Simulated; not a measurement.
# BP (F-43m): V_B-H3, q = 0, part 2 of 2

One charge state (0) of a complex in BP (F-43m), run in a cell of 64 host atoms with 1 B taken out and 3 H put in.

Plane-wave PAW DFT, r2SCAN; relaxation and single points of a defect supercell.

So far. Step 2 (Relaxation, r2SCAN): Neighbours of the added atoms: H64: P8 1.39, H65 1.54, H66 1.54 Å; H65: P31 1.39, H64 1.54, H66 1.54 Å; H66: P46 1.39, H64 1.54, H65 1.54 Å.

## 3. Single point on the relaxed structure

Level of this step: plane-wave PAW DFT, r2SCAN; single point of a neutral defect supercell on the structure relaxed with r2SCAN.

The relaxed structure is kept and the sampling changed to a 2×2×2 shifted mesh. This run also reports how far each state near the gap is spread.

The sampling is now a 2×2×2 shifted mesh.

q0.point/input.yaml

```yaml
crystal:
  checkpoint: "../q0.relax_smeared.run"
  host: checkpoint
basis:
  ecutwfc: 500
  xc_grid: 2
hamiltonian:
  xc: r2scan
kpoints:
  mp_grid: { grid: [2, 2, 2], shift: [0.5, 0.5, 0.5] }
scf:
  occupations: { method: fermi_dirac, width: 0.01 }
  max_iter: 80
output:
  forces: true
  eigenvalues: true
  charged_corrections:
    epsilon: 9.3
    static_epsilon: 9.45
    defect_position: [0.5, 0.5, 0.5]
  eigenstates: { localisation: true }
  populations: true
  band_densities: [{ bands: [v1, v1] }, { bands: [c1, c1] }]
  write_density: true
  write_potential: true
  volumetric_format: npy
  elf: true
checkpoint:
  read: "../q0.relax_smeared.run"
  write: "../q0.point.run"
  compress: false
  write_wavefunctions: false
  write_every: 100000
```

Launch:

```bash
> dft run input.yaml --threads 4 --pin off --max-ram 7536MiB --backend cpu --events-out ev --progress --plain --runs-dir out
```

Numbers of over 12 decimals in the logs are rounded to 6 here.

The program printed:

```text
[...]
crystal.checkpoint: the structure is that of <dir>, a `relax` run, at its step 8: its result, under r2scan at a charge of 0 e; 66 atoms read, 0 with a starting moment; crystal.structure_sha256 for this input is
[...]
Crystal: 66 atoms, lattice volume = 746.836 Å³
Basis set: ecut = 500 eV, 18949 PW (Γ), exchange–correlation on 144×144×144 points (8 copies of the dense FFT grid, shifted against one another)
Bands: 194, of which v1, the nominal top of the filled ones, is band 128 counted from 1 (127 counted from 0)
Symmetry: 1 space group operations
[...]
k-points: 4 of 8 (time reversal used)
[...]
SCF iter   6: F=-29222.046998 eV  HF=-29222.046998 eV  |F-HF|=8.05e-9  |Δ(HF+E_count)|=   5.36e-7  Δρ=2.10e-6  dr2=3.83e-8  dr2_τ=3.73e-9  ethr=3.91e-11  ⟨swp⟩=14.0  Hψ=5950  notcnv=0
SCF 1 converged in 6 iterations: F = -29222.046998 eV  dr2 = 3.83e-8
[...]
SCF converged after 6 iterations
Free energy (F): -29222.046998 eV
[...]
Internal energy: -29222.046998 eV  (E = F + TS)
E sigma→0 (E₀):  -29222.046998 eV
Fermi energy:    10.114261 eV
[...]
--- Forces (eV/Å), atoms counted from 1 ---
  atom   1  B     -0.00279309     0.00319490     0.00315517
  atom   2  B      0.00269209     0.00416846    -0.01083814
  [... 5 atoms left out ...]
  atom   8  P     -0.06594299     0.13325289     0.06632846
  [... 22 atoms left out ...]
  atom  31  P     -0.06639932     0.06644277     0.13396910
  [... 14 atoms left out ...]
  atom  46  P     -0.13512889     0.06661825     0.06654502
  [... 3 atoms left out ...]
  atom  50  B     -0.02944559     0.03017029     0.02983213
  atom  51  B     -0.03011393     0.02966777     0.02996713
  [... 1 atom left out ...]
  atom  53  P     -0.11407259     0.11400727     0.11411140
  [... 5 atoms left out ...]
  atom  59  B     -0.02955071     0.03003755     0.02963350
  [... 4 atoms left out ...]
  atom  64  H      0.18045950     0.13911426    -0.18044920
  atom  65  H      0.18001547    -0.18016018     0.13919729
  atom  66  H     -0.13960869    -0.17978635    -0.17963994
  max |Σ_I F_I| component: 2.97e-3 eV/Å
--- Band table (eV) ---
[...]
[... further k-points left out ...]
--- Löwdin populations: 66 sites ---
  site symbol       q [e]
     0      B      3.6866
     1      B      3.6879
  [... 5 atoms left out ...]
     7      P      4.2856
  [... 22 atoms left out ...]
    30      P      4.2859
  [... 14 atoms left out ...]
    45      P      4.2863
  [... 3 atoms left out ...]
    49      B      3.6837
    50      B      3.6837
  [... 1 atom left out ...]
    52      P      4.6442
  [... 5 atoms left out ...]
    58      B      3.6837
  [... 4 atoms left out ...]
    63      H      1.0145
    64      H      1.0145
    65      H      1.0145
  spilling = 0.008567 (of n_electrons = 256.000000)
--- Band densities, each state counted as filled ---
  window                                       electrons  max residual (eV)  cut levels
  bands: [v1, v1]                               2.000000             3.0e-9           0
  bands: [c1, c1]                               2.000000             2.7e-4           0
```

Wall time 54 s (4 threads of Arm Neoverse V2, shared host); peak memory 3.6 GiB.

Under r2SCAN at a 2×2×2 shifted mesh the largest force component on this structure is 0.18 eV/Å, so it isn't at rest in these settings.

States next to the filling edge at the first k-point, on the run's own zero (eigenstates.tsv). The participation number counts the atoms that a state is spread over, of 66; bands count from 0.

| spin | band | energy (eV) | occupation | participation | largest share on | share |
| --- | --- | --- | --- | --- | --- | --- |
| both | 122 | 7.750 | 2.00 | 47.4 | B1 | 0.05 |
| both | 123 | 7.894 | 2.00 | 55.3 | B26 | 0.02 |
| both | 124 | 7.952 | 2.00 | 57.4 | P56 | 0.03 |
| both | 125 | 8.412 | 2.00 | 50.8 | P53 | 0.06 |
| both | 126 | 8.687 | 2.00 | 63.2 | B50 | 0.02 |
| both | 127 | 9.298 | 2.00 | 14.2 | P53 | 0.23 |
| both | 128 | 10.931 | 0.00 | 60.8 | P8 | 0.03 |
| both | 129 | 11.093 | 0.00 | 62.1 | B2 | 0.02 |
| both | 130 | 11.106 | 0.00 | 60.9 | B4 | 0.02 |
| both | 131 | 11.513 | 0.00 | 63.6 | P13 | 0.02 |
| both | 132 | 11.557 | 0.00 | 64.2 | P60 | 0.02 |

Under r2SCAN at the first k-point of a 2×2×2 shifted mesh, the highest filled state is spread over 14 of 66 atoms, and the lowest empty one, 1.63 eV above it, is spread over 61 of 66 atoms.

Löwdin populations of the atoms near the centre, and their excess over far atoms of the same element, which can also hold differences between inequivalent host sites (the log counts sites from 0):

| atom | distance from the centre (Å) | electrons | excess |
| --- | --- | --- | --- |
| H66 | 0.89 | 1.015 | - |
| H65 | 0.89 | 1.015 | - |
| H64 | 0.89 | 1.015 | - |
| P53 | 2.03 | 4.644 | 0.406 |
| P46 | 2.18 | 4.286 | 0.048 |
| P31 | 2.18 | 4.286 | 0.048 |
| P8 | 2.19 | 4.286 | 0.048 |
| B59 | 3.21 | 3.684 | -0.008 |

Smooth density of the highest filled band in the ac plane at fractional y = 0.500, through the centre, with atoms of B and H within 0.45 Å of it.

Ten steps, logarithmic in the rise over the least value, from '0' (0.000 Å⁻³) to '9' (0.076 Å⁻³), each cell a mean:
```
5653210000110110000001344
5553221101110111000111223
3443333211100011001222112
2234454210000000012222101
1124565211000000012321000
0123554432001100001111000
0012335642122222101332100
0011135532333333201333210
0111112223444444210122210
1111000134554333100111100
2211000235542122211000000
1110001244422466642000011
1110001234315789863000011
1111001234336899963011111
0111001233237899851232100
0000001222126788634542100
0000111111014565357631100
0001221210012321466554321
0012222321100002454787531
0112212332100012324787641
2211101222100012203677531
4321000111000001002455334
5321000000000000001232356
4432100000010010000001356
```
Columns run along a (9.1 Å), rows up along c (9.1 Å). Atoms in or near the plane, at fractional coordinates: B at (0.00, 0.00), B at (0.24, 0.25), B at (0.00, 0.50), B at (0.25, 0.75), B at (0.50, 0.00), B at (0.75, 0.25), B at (0.75, 0.76), H at (0.46, 0.42), H at (0.58, 0.54).

Smooth density of the lowest empty band in the ac plane at fractional y = 0.500, through the centre, with atoms of B and H within 0.45 Å of it.

Values in units of 1e-2 Å⁻³, 13 rows by 16 columns, each cell a mean:
```
1.1 0.6 0.1 0.1 0.1 0.0 0.3 0.9 1.0 0.5 0.1 0.1 0.1 0.0 0.2 0.8
0.3 0.2 0.2 0.2 0.2 0.2 0.1 0.2 0.2 0.2 0.2 0.2 0.2 0.1 0.1 0.2
0.1 0.2 0.2 0.2 0.3 0.4 0.3 0.2 0.2 0.2 0.3 0.3 0.2 0.2 0.1 0.1
0.1 0.1 0.2 0.3 0.5 0.6 0.4 0.2 0.2 0.2 0.4 0.6 0.4 0.3 0.2 0.1
0.1 0.1 0.2 0.3 0.5 0.5 0.3 0.1 0.1 0.1 0.2 0.4 0.5 0.3 0.2 0.1
0.8 0.4 0.1 0.2 0.3 0.2 0.1 0.5 0.9 0.9 0.2 0.2 0.2 0.2 0.2 0.6
1.0 0.7 0.1 0.2 0.2 0.1 0.3 1.2 1.4 0.9 0.2 0.1 0.1 0.1 0.3 0.9
0.6 0.3 0.1 0.2 0.2 0.1 0.2 1.2 0.7 0.2 0.2 0.2 0.2 0.1 0.2 0.5
0.1 0.1 0.2 0.3 0.5 0.4 0.1 0.1 0.1 0.2 0.3 0.3 0.2 0.2 0.1 0.1
0.1 0.1 0.2 0.2 0.4 0.6 0.3 0.2 0.1 0.2 0.2 0.2 0.2 0.2 0.2 0.1
0.1 0.1 0.2 0.2 0.3 0.4 0.3 0.1 0.1 0.1 0.2 0.2 0.2 0.2 0.2 0.1
0.3 0.2 0.1 0.2 0.2 0.2 0.2 0.3 0.3 0.2 0.1 0.2 0.2 0.2 0.2 0.3
0.8 0.7 0.1 0.1 0.1 0.1 0.3 0.8 0.8 0.6 0.1 0.1 0.1 0.1 0.3 0.7
```
Columns run along a (9.1 Å), rows up along c (9.1 Å). Atoms in or near the plane, at fractional coordinates: B at (0.00, 0.00), B at (0.24, 0.25), B at (0.00, 0.50), B at (0.25, 0.75), B at (0.50, 0.00), B at (0.75, 0.25), B at (0.75, 0.76), H at (0.46, 0.42), H at (0.58, 0.54).

Electrostatic potential energy in the ac plane at fractional y = 0.500, through the centre, with atoms of B and H within 0.45 Å of it. With pseudopotentials it is smooth inside the atoms' cores, unlike the true potential.

Ten even steps from '0' (-47 eV) to '9' (12 eV), each cell a mean:
```
0489999999840279999999972
6899999999986789999999987
9999999999999999999999999
9999988899999999998889999
9999852589999999973269999
9999710179999999950038999
9999730389999999962158999
9999976799999999987789999
9999999999999999999999999
8999999999999999999999998
3689999999999978999999984
0389999999999988999999960
0489999999999999999999972
6899999999978999999999987
9999999999989999999999999
9999998999999999998899999
9999853689999999973379999
9999710279999999950048999
9999720389999999961159999
9999875799999999986689999
9999999999999999999999999
8999999999998899999999998
3689999999863489999999984
0389999999830069999999960
```
Columns run along a (9.1 Å; values clipped at the 3rd and 97th percentile), rows up along c (9.1 Å). Atoms in or near the plane, at fractional coordinates: B at (0.00, 0.00), B at (0.24, 0.25), B at (0.00, 0.50), B at (0.25, 0.75), B at (0.50, 0.00), B at (0.75, 0.25), B at (0.75, 0.76), H at (0.46, 0.42), H at (0.58, 0.54).

## 4. Results

```
charge                                                                 : 0
total moment                                                           : none, the run has no spin polarisation
energy gained in the first finished relaxation of this state as set up : 5.13 eV, from the start as set up
largest displacement from the places given at the start                : 0.45 Å
atoms nearest to the centre                                            : H 0.89, H 0.89, H 0.89, P 2.03, P 2.18, P 2.18, P 2.19 Å
highest filled state at the first k-point                              : spread over 14 of 66 atoms
lowest empty state at the first k-point                                : 1.63 eV above it, spread over 61 of 66 atoms
```

What this shows: At charge 0 the cell relaxes by 5.13 eV from its start (a figure that depends in part on that start) in its first finished relaxation; after the last one (r2SCAN) atoms stand up to 0.45 Å from the places given at the start; at the first k-point the highest filled state is spread over 14 of 66 atoms and the lowest empty one lies 1.63 eV above it. place-levels (r2SCAN) holds charge 0 at 0 μB (lowest) and 2 μB (1.59 eV over the lowest). The energy fell by 5.129 eV from the randomly displaced start; against the sites as typed, H66 ends farthest off, by 0.45 Å, once the mean shift is taken out. What this leaves open: r2SCAN makes the gap too small and tends to spread out bound carriers; force components of up to 0.18 eV/Å remain in a run at the final settings.

[Logs are printed without paths, hosts, clocks, repeated set-up lines and the standing remarks that a program may print on its own settings, such as how far it seeks lower states.]

[Hosts, paths, dates, database ids (printed as entryN), source tags and the programs' standing remarks are cut or masked in the printed files.]

[A defect's name tells the site on which it was built; relaxed atoms can leave that site.]

[For some hosts the program warned that the k-mesh of the response run may be too coarse for force constants and the static dielectric constant; such warnings are not shown here.]
